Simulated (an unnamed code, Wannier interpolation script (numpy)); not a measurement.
# YHg: cost and accuracy of the Hall conductivities, part 2 of 2

Aim: repeat the whole chain for YHg with tighter settings, and see what each step buys.

unnamed code; PBE, plane waves, spinors with spin–orbit coupling; Wannier interpolation.

So far. Step 8 (Self-consistent run, the unnamed code): The run, held to time reversal, converged; its Fermi energy lies at 13.91 eV on this program's zero. Step 8 (Self-consistent run, the unnamed code): Against the run before, the free energy moves by -0.075 meV an atom.

## 9. Overlaps and projections

Level of this step: PBE plane-wave DFT on spinors with spin-orbit coupling, PAW potentials; Wannier functions (unnamed code).

The Wannier step is made anew for this run.

Trial orbitals: Y 5s, Y 5p, Y 4d, Hg 6s, Hg 6p and Hg 5d (36 spinor functions). The windows are counted from the Fermi energy of the run before: outer to 29.2 eV above it, frozen to 4.0 eV.

The input, input.yaml:

```yaml
crystal:
  lattice:
    - [3.68, 0.0, 0.0]
    - [0.0, 3.68, 0.0]
    - [0.0, 0.0, 3.68]
  atoms:
    - { symbol: "Y", position: [0.5, 0.5, 0.5] }
    - { symbol: Hg, position: [0.0, 0.0, 0.0] }
kpoints:
  mp_grid: { grid: [7, 7, 7] }
scf:
  occupations: { method: fermi_dirac, width: 0.05 }
  n_extra_bands: 23
  max_iter: 120
hamiltonian:
  xc: pbe
magnetization:
  noncollinear: true
  spin_orbit: true
checkpoint:
  read: ck
output:
  wannier:
    kmesh: [5, 5, 5]
    projections:
      - { species: "Y", l: s, shell: 5 }
      - { species: "Y", l: p, shell: 5 }
      - { species: "Y", l: d, shell: 4 }
      - { species: Hg, l: s, shell: 6 }
      - { species: Hg, l: p, shell: 6 }
      - { species: Hg, l: d, shell: 5 }
    seedname: w
    disentanglement: { window: [5.29, 43.07], frozen_window: [5.29, 17.91] }
```

The run is started by

```
> dft run input.yaml --threads 2 --pin off --max-ram 5120MiB --backend cpu --events-out ev --progress --plain --runs-dir out
```

Numbers of over 12 decimals in the logs are rounded to 6 here.

Output:

```text
[...]
Crystal: 2 atoms, lattice volume = 49.836 Å³
Basis set: ecut = 420 eV, 949 PW (Γ)
Bands: 54, of which v1, the nominal top of the filled ones, is band 31 counted from 1 (30 counted from 0)
Symmetry: 48 space group operations + 48 with time reversal
[...]
k-points: 20 of 343
Projection manifold: j_resolved (fully-relativistic pseudo-atomic orbitals)
[...]
k-point 0: bands = [... 27 lower, 7.5274, 14.2046, 14.2046, 14.2046, 14.2046, 17.3202, 17.3202, 17.6757, ... 19 higher]
  k-point 1: bands = [... 27 lower, 7.5168, 14.0136, 14.0136, 14.1553, 14.1553, 16.2561, 16.2561, 16.7382, ... 19 higher]
  k-point 2: bands = [... 27 lower, 7.4988, 12.7037, 12.7037, 14.0404, 14.0404, 15.3631, 15.3631, 15.7127, ... 19 higher]
  k-point 19: bands = [... 27 lower, 10.6314, 11.8877, 11.8877, 12.3430, 12.3430, 13.7316, 13.7316, 17.8303, ... 19 higher]
[key lines of the parts left out:]
SCF converged after 2 iterations
Magnetization: |M| = 0.0000 μB,  M = (+0.0000, +0.0000, +0.0000) μB
Free energy (F): -17704.642029 eV
Fermi energy:    13.908883 eV
```

The job ended after 40 s (2 threads of Arm Neoverse V1, shared host; peak memory 1.1 GiB; 76 s of CPU time).

The run warns that some states missed the solver's threshold; the test on the path below shows whether that reached the model.

The run wrote the overlaps, projections and energies for the next step.

## 10. Sums over the zone

The script again builds its own model from the overlaps and sums it.

The input, berry.in:

```
seed = w
model = projections
fermi_energy = 13.90889
temperature = 100
threads = 2
electrons = 15
meshes = 20 20 20  45 45 45  70 70 70
reduce_mesh = true
outer_window = 5.29 41.93
frozen_window = 5.29 17.91
subspace_iterations = 15
spread_steps = 150
start = atomic
broadening = 0.2
bands_file = bands.tsv
path = 0 0 0  0 0.5 0  0.5 0.5 0  0 0 0  0.5 0.5 0.5  0 0.5 0
check_window = 1.5
```

The run is started by

```
> python berry.py berry.in
```

Output:

```text
Wannier interpolation of Berry-phase quantities

 bands 86, functions 36, k-points 125 (5 5 5), neighbours 6
 states in the outer window: 64 to 68; frozen: 22 to 24
 subspace: Omega_I = 39.4675 A^2 after 15 iterations; least singular value of the projections 8.99e-02; spread descent 34 steps; share on the trial orbitals 0.9901
 total spread 64.2997 A^2
   n      centre (A)                     spread (A^2)
   1    1.8400    1.8400    1.8400     2.3441
   2    1.8400    1.8400    1.8400     2.3441
   3    1.8400    1.8400    1.8400     3.0741
   4    1.8400    1.8400    1.8400     3.0741
   5    1.8400    1.8400    1.8400     3.0738
   6    1.8400    1.8400    1.8400     3.0738
[...]
sums are averaged over 96 operations of the point group (48 with time reversal)
 Fermi level of the model for 15 electrons at 100 K: 13.9421 eV (+33 meV from the typed one)

 bands on the path within 1.5 eV of the Fermi level: miss against the run's own, r.m.s. 20.5 meV, largest 79 meV (716 levels)
 model ready after 16 s

 anomalous Hall conductivity at the Fermi level (S/cm)
   mesh            T = 0: yz          zx          xy    |  T: yz          zx          xy       seconds   points summed
   20   20   20          0.0         0.0         0.0  |         0.0         0.0         0.0      12.1      8000
   45   45   45          0.0         0.0         0.0  |         0.0         0.0         0.0       7.0      4375
   70   70   70          0.0         0.0         0.0  |         0.0         0.0         0.0      22.6     15000
 mesh 20 20 20: spin Hall z:xy x:yz y:zx     246.5     246.5     246.5; orbital    1646.6    1646.6    1646.6; Nernst   0.000   0.000   0.000
 mesh 45 45 45: spin Hall z:xy x:yz y:zx     251.2     251.2     251.2; orbital    1650.0    1650.0    1650.0; Nernst   0.000   0.000   0.000
 mesh 70 70 70: spin Hall z:xy x:yz y:zx     250.3     250.3     250.3; orbital    1653.5    1653.5    1653.5; Nernst   0.000   0.000   0.000
 largest part removed by the averaging on the shifted mesh 20 20 20 (noise of model and mesh): ahc 0, shc 13, ohc 19

 at the Fermi level, T = 100 K: states below 15.002, density of states 1.667 /eV a cell
[...]
plasma energies xx yy zz (eV):    4.253    4.253    4.253
[...]
spin Hall conductivity ((hbar/e) S/cm); rows current, columns field
   x         0.0        0.0        0.0
             0.0        0.0      250.3
             0.0     -250.3        0.0
   y         0.0        0.0     -250.3
             0.0        0.0        0.0
           250.3        0.0        0.0
   z         0.0      250.3        0.0
          -250.3        0.0        0.0
             0.0        0.0        0.0
 orbital (atom-centred) Hall conductivity ((hbar/e) S/cm); rows current, columns field
   x         0.0        0.0        0.0
             0.0        0.0     1653.5
             0.0    -1653.5        0.0
   y         0.0        0.0    -1653.5
             0.0        0.0        0.0
          1653.5        0.0        0.0
   z         0.0     1653.5        0.0
         -1653.5        0.0        0.0
             0.0        0.0        0.0
[...]
done after 57 s
```

Run time: 58 s. Hardware: 2 threads; peak memory 0.57 GiB.

Counting electrons on the dense mesh moves the Fermi energy by +33 meV from the typed one; the mesh and smearing of the self-consistent run and the miss of the model all enter. All sums of the script use the moved value.

The model follows the run's bands within 1.5 eV of the Fermi energy to 21 meV r.m.s. and 79 meV at worst, inside the 50 and 400 meV that were set as limits.

On the meshes from coarse to fine the spin Hall component z:xy at 100 K reads 246, 251 and 250 (hbar/e) S/cm. The last step changes it by under 1 %, so at the Fermi energy the sum has settled for this model.

## 11. Trends

```csv
run,spin Hall conductivity ((hbar/e) S/cm),"miss along the path near the Fermi energy, r.m.s. (eV)",core-minutes
"420 eV, SCF 6×6×6, Wannier 4×4×4",324,0.0250,3.4
"420 eV, SCF 7×7×7, Wannier 5×5×5",250,0.0205,3.9
```

The runs together, line z:xy. Table of spin Hall conductivity, z:xy by shift of the Fermi energy, zero at the neutral filling; values in (hbar/e) S/cm:

```csv
shift of the Fermi energy (eV),"420 eV, SCF 6×6×6, Wannier 4×4×4","420 eV, SCF 7×7×7, Wannier 5×5×5"
-1.50,-6.6,6.8
-1.35,-49.5,-24.8
-1.20,-99.6,-61.9
-1.05,-116,-77.4
-0.95,-112,-79.4
-0.80,-60.9,-59.8
-0.65,15.9,-3.3
-0.50,109,68.5
-0.35,250,185
-0.20,310,235
-0.05,347,251
0.00,324,250
0.05,241,242
0.20,-29.6,29.7
0.35,38.8,40.1
0.50,228,230
0.65,45.8,32.5
0.80,-35.7,-57.9
0.95,-186,-206
1.05,-258,-267
1.20,-336,-319
1.35,-568,-499
1.50,-393,-321
```

## 12. Results

| Quantity | Value |
| --- | --- |
| spin Hall conductivity z:xy, 420 eV, SCF 6×6×6, Wannier 4×4×4 | 324 (hbar/e) S/cm |
| spin Hall conductivity z:xy, 420 eV, SCF 7×7×7, Wannier 5×5×5 | 250 (hbar/e) S/cm |

What this shows: Runs whose values don't stand are left out. From the first to the last of the runs compared the spin Hall conductivity goes from 324 to 250 (hbar/e) S/cm, at 1.1 times the cost; the last two still differ by 74, so even the tightest is not shown to be converged. Only the intrinsic part is computed; wherever there are carriers, scattering adds side-jump and skew parts of either sign.

[Logs and program files are shortened in this print: banners, set-up blocks, solver, clock and traceback lines can be left out without a mark of their own.]

[Logs are printed without paths, hosts, clocks, repeated set-up lines and the standing remarks that a program may print on its own settings, such as how far it seeks lower states.]

[Hosts, paths, dates, database ids (printed as entryN), source tags and the programs' standing remarks are cut or masked in the printed files.]

[Where a cell is said to come from a database of computed structures, the database is the Materials Project.]

[Lattice constants of own cells that a recipe calls measured were typed without a cited source.]
